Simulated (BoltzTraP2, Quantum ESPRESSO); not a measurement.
## Strain and the band edges of MgS

Wanted: volume and shear deformation potentials of MgS, with elastic constants from the same runs. The cell was relaxed beforehand at this level; its volume lies 0.9 % under that of the starting entry.

Program: Quantum ESPRESSO 7.5. Level of theory: DFT PBEsol, scalar-relativistic, plane waves, GBRV ultrasoft pseudopotentials. Results are calculated unless marked as measured.

Report form: the programs' logs are mostly left out.

**1. The structure**

It takes space group F-43m (No. 216, cubic). The conventional cell has a = 5.648 Å, b = 5.648 Å, c = 5.648 Å, α = 90.00°, β = 90.00°, γ = 90.00°. Nearest to Mg lie 4 S at 2.45 Å. Nearest to S lie 4 Mg at 2.45 Å. Farther neighbours and most contacts between anions are not listed.

Coordinates:

```cif
data_structure
_symmetry_space_group_name_H-M 'F-43m'
_symmetry_Int_Tables_number 216
_cell_length_a 5.6484
_cell_length_b 5.6484
_cell_length_c 5.6484
_cell_angle_alpha 90.000
_cell_angle_beta 90.000
_cell_angle_gamma 90.000
_cell_volume 180.21
loop_
_atom_site_label
_atom_site_type_symbol
_atom_site_symmetry_multiplicity
_atom_site_Wyckoff_symbol
_atom_site_fract_x
_atom_site_fract_y
_atom_site_fract_z
_atom_site_occupancy
Mg1 Mg 4 a 0.00000 0.00000 0.00000 1
S1 S 4 c 0.25000 0.25000 0.25000 1
```

**2. Ground state**

The self-consistent density of the unstrained cell, on which its band runs build.

Contents of scf.in:

```
&control
   calculation = 'scf'
   prefix = 'x'
   outdir = './tmp'
   pseudo_dir = './pseudo'
   tprnfor = .true.
   tstress = .true.
/
&system
   ibrav = 0
   nat = 2
   ntyp = 2
   ecutwfc = 45.0
   ecutrho = 270.0
   occupations = 'fixed'
   nbnd = 10
/
&electrons
   conv_thr = 1.0d-12
   mixing_beta = 0.7
   electron_maxstep = 100
/
ATOMIC_SPECIES
 Mg     24.3050  Mg.upf
 S      32.0600  S.upf
CELL_PARAMETERS angstrom
     0.000000000    2.824188178    2.824188178
     2.824188178    0.000000000    2.824188178
     2.824188178    2.824188178    0.000000000
ATOMIC_POSITIONS crystal
 Mg     0.000000000   0.000000000   0.000000000
 S      0.750000000   0.750000000   0.750000000
K_POINTS automatic
 6 6 6 0 0 0
```

The run is started by

```console
> OMP_NUM_THREADS=1 mpirun -n 4 pw.x -nk 4 -in scf.in > scf.out
```

Run time: 3.2 s. Hardware: 4 MPI ranks of Arm Neoverse V2, shared host; peak memory 0.08 GiB; 12 s of CPU time.

Numbers from this step:

```
free energy                  : -2031.8021 eV
energy per atom              : -1015.9010 eV
volume per atom              : 22.53 Å³
pressure                     : 0.002 GPa
gap on the ground-state mesh : 3.329 eV
```

At this level the gap is 3.33 eV on the k-mesh of the self-consistent run, which can miss the band edges.

**3. Effective masses**

Central differences along 13 directions give the curvature at each extremum. Two step lengths are used, which the caption names.

Contents of bands.in:

```
&control
  verbosity = 'high'
   calculation = 'bands'
   prefix = 'x'
   outdir = './tmp'
   pseudo_dir = './pseudo'
/
&system
  nbnd = 16
   ibrav = 0
   nat = 2
   ntyp = 2
   ecutwfc = 45.0
   ecutrho = 270.0
   occupations = 'fixed'
/
&electrons
  diago_full_acc = .true.
  diago_thr_init = 1.0d-9
   conv_thr = 1.0d-12
   mixing_beta = 0.7
   electron_maxstep = 100
/
ATOMIC_SPECIES
 Mg     24.3050  Mg.upf
 S      32.0600  S.upf
CELL_PARAMETERS angstrom
     0.000000000    2.824188178    2.824188178
     2.824188178    0.000000000    2.824188178
     2.824188178    2.824188178    0.000000000
ATOMIC_POSITIONS crystal
 Mg     0.000000000   0.000000000   0.000000000
 S      0.750000000   0.750000000   0.750000000
K_POINTS crystal
 159
   0.000000000  0.000000000  0.000000000 1
   0.000000000  0.003595868  0.003595868 1
   0.003595868  0.000000000  0.003595868 1
   0.003595868  0.003595868  0.000000000 1
   0.002542663  0.002542663  0.005085325 1
  -0.002542663  0.002542663  0.000000000 1
   0.002542663  0.005085325  0.002542663 1
  -0.002542663  0.000000000  0.002542663 1
      [... 151 more points cut here ...]
```

The run is started by

```console
> OMP_NUM_THREADS=1 mpirun -n 4 pw.x -nk 4 -in bands.in > bands.out
```

Wall time 15 s (4 MPI ranks); peak memory 0.08 GiB.

Numbers from this step:

```
gap                             : 3.329 eV
least direct gap at the extrema : 3.329 eV
```

Principal masses from central differences at 0.008 and 0.03 1/Å; none where several bands meet, where no mass tensor could be fitted or where the gap at the point is too small for a parabola; 0.04 and 0.08 1/Å away from Γ, where the plane-wave count jumps with k. Band extrema:

| band | point | k1 | k2 | k3 | valleys in the zone | degeneracy | E - E_VBM (eV) | direct gap there (eV) | m1 (m_e) | m2 (m_e) | m3 (m_e) | DOS mass of one valley (m_e) | conductivity mass (m_e) | non-parabolicity (1/eV) |
| --- | --- | --- | --- | --- | --- | --- | --- | --- | --- | --- | --- | --- | --- | --- |
| conduction | Γ | 0 | 0 | 0 | 1 | 1 | 3.329 | 3.329 | 0.25 | 0.25 | 0.25 | 0.25 | 0.25 | - |
| conduction | X | 0 | 0.5 | 0.5 | 3 | 1 | 3.704 | 4.758 | 0.383 | 0.383 | 0.6 | 0.445 | 0.435 | - |
| valence | Γ | 0 | 0 | 0 | 1 | 3 | 0 | 3.329 | - | - | - | - | - | - |

The refined gap is 3.329 eV, within a few meV of the value on the ground-state mesh. The valence top is threefold here, which spin–orbit coupling would split.

**4. Ground state of the strained cell: uniform, +1 %**

Uniform scaling of the cell gives the volume potentials and the stiffness against it.

The cell differs from the one that the last finished run ended in (a 3.994 → 4.034 Å, b 3.994 → 4.034 Å, c 3.994 → 4.034 Å).

scf.in: that of step 2 with these lines changed.

```diff
@@ -18,3 +18,3 @@
 &electrons
-   conv_thr = 1.0d-12
+   conv_thr = 1.0d-10
    mixing_beta = 0.7
@@ -26,5 +26,5 @@
 CELL_PARAMETERS angstrom
-     0.000000000    2.824188178    2.824188178
-     2.824188178    0.000000000    2.824188178
-     2.824188178    2.824188178    0.000000000
+     0.000000000    2.852430060    2.852430060
+     2.852430060    0.000000000    2.852430060
+     2.852430060    2.852430060    0.000000000
 ATOMIC_POSITIONS crystal
```

The run is started by

```console
> OMP_NUM_THREADS=1 mpirun -n 4 pw.x -nk 4 -in scf.in > scf.out
```

It took 2.8 s on 4 MPI ranks; peak memory 0.37 GiB.

The run ends at a pressure of -1.62 GPa.

**5. Strained cell: uniform, +1 %**

The levels at the band extrema in this cell.

Contents of bands.in:

```
&control
  verbosity = 'high'
   calculation = 'bands'
   prefix = 'x'
   outdir = './tmp'
   pseudo_dir = './pseudo'
/
&system
  nbnd = 16
   ibrav = 0
   nat = 2
   ntyp = 2
   ecutwfc = 45.0
   ecutrho = 270.0
   occupations = 'fixed'
/
&electrons
  diago_full_acc = .true.
  diago_thr_init = 1.0d-9
   conv_thr = 1.0d-10
   mixing_beta = 0.7
   electron_maxstep = 100
/
ATOMIC_SPECIES
 Mg     24.3050  Mg.upf
 S      32.0600  S.upf
CELL_PARAMETERS angstrom
     0.000000000    2.852430060    2.852430060
     2.852430060    0.000000000    2.852430060
     2.852430060    2.852430060    0.000000000
ATOMIC_POSITIONS crystal
 Mg     0.000000000   0.000000000   0.000000000
 S      0.750000000   0.750000000   0.750000000
K_POINTS crystal
 5
   0.000000000  0.000000000  0.000000000 1
   0.000000000  0.500000000  0.500000000 1
   0.500000000  0.000000000  0.500000000 1
   0.500000000  0.500000000  0.000000000 1
   0.000000000  0.000000000  0.000000000 1
```

The run is started by

```console
> OMP_NUM_THREADS=1 mpirun -n 4 pw.x -nk 4 -in bands.in > bands.out
```

Elapsed: 1.5 s, on 4 MPI ranks; peak memory 0.37 GiB; 5.7 s of CPU time.

From the highest filled level of the list; bands 1 to 8 are filled. Levels at the listed points:

| k1 | k2 | k3 | band 6 (eV) | band 7 (eV) | band 8 (eV) | band 9 (eV) | band 10 (eV) | band 11 (eV) |
| --- | --- | --- | --- | --- | --- | --- | --- | --- |
| 0 | 0 | 0 | 0 | 0 | 0 | 3.185 | 7.788 | 7.788 |
| 0 | 0.5 | 0.5 | -2.785 | -1.018 | -1.018 | 3.729 | 5.504 | 10.81 |
| 0.5 | 0 | 0.5 | -2.785 | -1.018 | -1.018 | 3.729 | 5.504 | 10.81 |
| 0.5 | 0.5 | 0 | -2.785 | -1.018 | -1.018 | 3.729 | 5.504 | 10.81 |
| 0 | 0 | 0 | 0 | 0 | 0 | 3.185 | 7.788 | 7.788 |

**6. Ground state of the strained cell: uniform, -1 %**

The opposite sign, so that central differences cancel the even orders.

The cell differs from the one that the last finished run ended in (a 4.034 → 3.954 Å, b 4.034 → 3.954 Å, c 4.034 → 3.954 Å).

scf.in: that of step 4 with these lines changed.

```diff
@@ -26,5 +26,5 @@
 CELL_PARAMETERS angstrom
-     0.000000000    2.852430060    2.852430060
-     2.852430060    0.000000000    2.852430060
-     2.852430060    2.852430060    0.000000000
+     0.000000000    2.795946296    2.795946296
+     2.795946296    0.000000000    2.795946296
+     2.795946296    2.795946296    0.000000000
 ATOMIC_POSITIONS crystal
```

The run is started by

```console
> OMP_NUM_THREADS=1 mpirun -n 4 pw.x -nk 4 -in scf.in > scf.out
```

Elapsed: 2.4 s, on 4 MPI ranks; peak memory 0.37 GiB; 9.3 s of CPU time.

The run ends at a pressure of 1.86 GPa.

**7. Strained cell: uniform, -1 %**

bands.in: that of step 5 with these lines changed.

```diff
@@ -27,5 +27,5 @@
 CELL_PARAMETERS angstrom
-     0.000000000    2.852430060    2.852430060
-     2.852430060    0.000000000    2.852430060
-     2.852430060    2.852430060    0.000000000
+     0.000000000    2.795946296    2.795946296
+     2.795946296    0.000000000    2.795946296
+     2.795946296    2.795946296    0.000000000
 ATOMIC_POSITIONS crystal
```

The run is started by

```console
> OMP_NUM_THREADS=1 mpirun -n 4 pw.x -nk 4 -in bands.in > bands.out
```

Run time: 1.3 s. Hardware: 4 MPI ranks; peak memory 0.37 GiB; 4.8 s of CPU time.

From the highest filled level of the list; bands 1 to 8 are filled. Levels at the listed points:

| k1 | k2 | k3 | band 6 (eV) | band 7 (eV) | band 8 (eV) | band 9 (eV) | band 10 (eV) | band 11 (eV) |
| --- | --- | --- | --- | --- | --- | --- | --- | --- |
| 0 | 0 | 0 | 0 | 0 | 0 | 3.477 | 7.935 | 7.935 |
| 0 | 0.5 | 0.5 | -2.957 | -1.089 | -1.089 | 3.677 | 5.577 | 11.38 |
| 0.5 | 0 | 0.5 | -2.957 | -1.089 | -1.089 | 3.677 | 5.577 | 11.38 |
| 0.5 | 0.5 | 0 | -2.957 | -1.089 | -1.089 | 3.677 | 5.577 | 11.38 |
| 0 | 0 | 0 | 0 | 0 | 0 | 3.477 | 7.935 | 7.935 |

**8. Ground state of the strained cell: along z, +1 %**

A stretch along z lowers the symmetry: it can split degenerate edges and shift valleys on the z axis against those on x and y.

The cell differs from the one that the last finished run ended in (a 3.954 → 4.014 Å, b 3.954 → 4.014 Å, c 3.954 → 3.994 Å, γ 60.0 → 59.7°).

scf.in: that of step 6 with these lines changed.

```diff
@@ -26,5 +26,5 @@
 CELL_PARAMETERS angstrom
-     0.000000000    2.795946296    2.795946296
-     2.795946296    0.000000000    2.795946296
-     2.795946296    2.795946296    0.000000000
+     0.000000000    2.824188178    2.852430060
+     2.824188178    0.000000000    2.852430060
+     2.824188178    2.824188178    0.000000000
 ATOMIC_POSITIONS crystal
```

The run is started by

```console
> OMP_NUM_THREADS=1 mpirun -n 4 pw.x -nk 4 -in scf.in > scf.out
```

Wall time 3.8 s (4 MPI ranks); peak memory 0.37 GiB.

The run ends at a pressure of -0.56 GPa.

**9. Strained cell: along z, +1 %**

bands.in: that of step 7 with these lines changed.

```diff
@@ -27,5 +27,5 @@
 CELL_PARAMETERS angstrom
-     0.000000000    2.795946296    2.795946296
-     2.795946296    0.000000000    2.795946296
-     2.795946296    2.795946296    0.000000000
+     0.000000000    2.824188178    2.852430060
+     2.824188178    0.000000000    2.852430060
+     2.824188178    2.824188178    0.000000000
 ATOMIC_POSITIONS crystal
```

The run is started by

```console
> OMP_NUM_THREADS=1 mpirun -n 4 pw.x -nk 4 -in bands.in > bands.out
```

Run time: 1.5 s. Hardware: 4 MPI ranks; peak memory 0.37 GiB.

From the highest filled level of the list; bands 1 to 8 are filled. Levels at the listed points:

| k1 | k2 | k3 | band 6 (eV) | band 7 (eV) | band 8 (eV) | band 9 (eV) | band 10 (eV) | band 11 (eV) |
| --- | --- | --- | --- | --- | --- | --- | --- | --- |
| 0 | 0 | 0 | -0.0265 | 0 | 0 | 3.271 | 7.822 | 7.832 |
| 0 | 0.5 | 0.5 | -2.834 | -1.068 | -1.064 | 3.697 | 5.497 | 11.02 |
| 0.5 | 0 | 0.5 | -2.834 | -1.068 | -1.064 | 3.697 | 5.497 | 11.02 |
| 0.5 | 0.5 | 0 | -2.881 | -1.019 | -1.019 | 3.719 | 5.569 | 10.91 |
| 0 | 0 | 0 | -0.0265 | 0 | 0 | 3.271 | 7.822 | 7.832 |

**10. Ground state of the strained cell: along z, -1 %**

The same strain reversed: the difference of the two runs gives the linear term.

The cell differs from the one that the last finished run ended in (a 4.014 → 3.974 Å, b 4.014 → 3.974 Å, α 60.2 → 59.8°, β 60.2 → 59.8°, γ 59.7 → 60.3°).

scf.in: that of step 8 with these lines changed.

```diff
@@ -26,4 +26,4 @@
 CELL_PARAMETERS angstrom
-     0.000000000    2.824188178    2.852430060
-     2.824188178    0.000000000    2.852430060
+     0.000000000    2.824188178    2.795946296
+     2.824188178    0.000000000    2.795946296
      2.824188178    2.824188178    0.000000000
```

The run is started by

```console
> OMP_NUM_THREADS=1 mpirun -n 4 pw.x -nk 4 -in scf.in > scf.out
```

The job ended after 3.7 s (4 MPI ranks; peak memory 0.37 GiB).

The run ends at a pressure of 0.60 GPa.

**11. Strained cell: along z, -1 %**

bands.in: that of step 9 with these lines changed.

```diff
@@ -27,4 +27,4 @@
 CELL_PARAMETERS angstrom
-     0.000000000    2.824188178    2.852430060
-     2.824188178    0.000000000    2.852430060
+     0.000000000    2.824188178    2.795946296
+     2.824188178    0.000000000    2.795946296
      2.824188178    2.824188178    0.000000000
```

The run is started by

```console
> OMP_NUM_THREADS=1 mpirun -n 4 pw.x -nk 4 -in bands.in > bands.out
```

Wall time 1.5 s (4 MPI ranks); peak memory 0.37 GiB.

From the highest filled level of the list; bands 1 to 8 are filled. Levels at the listed points:

| k1 | k2 | k3 | band 6 (eV) | band 7 (eV) | band 8 (eV) | band 9 (eV) | band 10 (eV) | band 11 (eV) |
| --- | --- | --- | --- | --- | --- | --- | --- | --- |
| 0 | 0 | 0 | -0.0259 | -0.0259 | 0 | 3.36 | 7.866 | 7.866 |
| 0 | 0.5 | 0.5 | -2.932 | -1.069 | -1.063 | 3.686 | 5.561 | 11.13 |
| 0.5 | 0 | 0.5 | -2.932 | -1.069 | -1.063 | 3.686 | 5.561 | 11.13 |
| 0.5 | 0.5 | 0 | -2.884 | -1.115 | -1.115 | 3.663 | 5.489 | 11.25 |
| 0 | 0 | 0 | -0.0259 | -0.0259 | 0 | 3.36 | 7.866 | 7.866 |

**12. Ground state of the strained cell: shear along [111], +1 %**

A shear along [111] gives the trigonal potential and C44. The ions follow it, since the sublattices can shift against each other.

The cell differs from the one that the last finished run ended in (a 3.974 → 4.034 Å, b 3.974 → 4.034 Å, c 3.994 → 4.034 Å, α 59.8 → 58.7°, β 59.8 → 58.7°, γ 60.3 → 58.7°).

Contents of relax.in:

```
&control
   calculation = 'relax'
   prefix = 'x'
   outdir = './tmp'
   pseudo_dir = './pseudo'
   tprnfor = .true.
   tstress = .true.
   forc_conv_thr = 2.0d-05
   etot_conv_thr = 1.0d-07
   nstep = 40
/
&system
   ibrav = 0
   nat = 2
   ntyp = 2
   ecutwfc = 45.0
   ecutrho = 270.0
   occupations = 'fixed'
   nbnd = 10
/
&electrons
   conv_thr = 1.0d-10
   mixing_beta = 0.7
   electron_maxstep = 100
/
&ions
/
ATOMIC_SPECIES
 Mg     24.3050  Mg.upf
 S      32.0600  S.upf
CELL_PARAMETERS angstrom
     0.056483764    2.852430060    2.852430060
     2.852430060    0.056483764    2.852430060
     2.852430060    2.852430060    0.056483764
ATOMIC_POSITIONS crystal
 Mg     0.000000000   0.000000000   0.000000000
 S      0.750000000   0.750000000   0.750000000
K_POINTS automatic
 6 6 6 0 0 0
```

The run is started by

```console
> OMP_NUM_THREADS=1 mpirun -n 4 pw.x -nk 4 -in relax.in > relax.out
```

Wall time 13 s (4 MPI ranks); peak memory 0.37 GiB.

The relaxation ends 1.9 meV an atom lower, with a largest force of 1.0e-4 eV/Å.

**13. Strained cell: shear along [111], +1 %**

bands.in: that of step 11 with these lines changed.

```diff
@@ -27,8 +27,8 @@
 CELL_PARAMETERS angstrom
-     0.000000000    2.824188178    2.795946296
-     2.824188178    0.000000000    2.795946296
-     2.824188178    2.824188178    0.000000000
+     0.056483764    2.852430060    2.852430060
+     2.852430060    0.056483764    2.852430060
+     2.852430060    2.852430060    0.056483764
 ATOMIC_POSITIONS crystal
- Mg     0.000000000   0.000000000   0.000000000
- S      0.750000000   0.750000000   0.750000000
+ Mg    -0.001864982  -0.001864982  -0.001864982
+ S      0.751864982   0.751864982   0.751864982
 K_POINTS crystal
```

The run is started by

```console
> OMP_NUM_THREADS=1 mpirun -n 4 pw.x -nk 4 -in bands.in > bands.out
```

Elapsed: 1.6 s, on 4 MPI ranks; peak memory 0.37 GiB.

From the highest filled level of the list; bands 1 to 8 are filled. Levels at the listed points:

| k1 | k2 | k3 | band 6 (eV) | band 7 (eV) | band 8 (eV) | band 9 (eV) | band 10 (eV) | band 11 (eV) |
| --- | --- | --- | --- | --- | --- | --- | --- | --- |
| 0 | 0 | 0 | -0.1842 | 0 | 0 | 3.252 | 7.551 | 7.933 |
| 0 | 0.5 | 0.5 | -2.933 | -1.201 | -1.028 | 3.63 | 5.487 | 10.98 |
| 0.5 | 0 | 0.5 | -2.933 | -1.201 | -1.028 | 3.63 | 5.487 | 10.98 |
| 0.5 | 0.5 | 0 | -2.933 | -1.201 | -1.028 | 3.63 | 5.487 | 10.98 |
| 0 | 0 | 0 | -0.1842 | 0 | 0 | 3.252 | 7.551 | 7.933 |

(Continued in part 2 of 2.)

[Launcher and loader lines and one remark on files are left out of these logs.]

[Logs are printed without paths, hosts, clocks, repeated set-up lines and the standing remarks that a program may print on its own settings, such as how far it seeks lower states.]

[Hosts, paths, dates, database ids (printed as entryN), source tags and the programs' standing remarks are cut or masked in the printed files.]
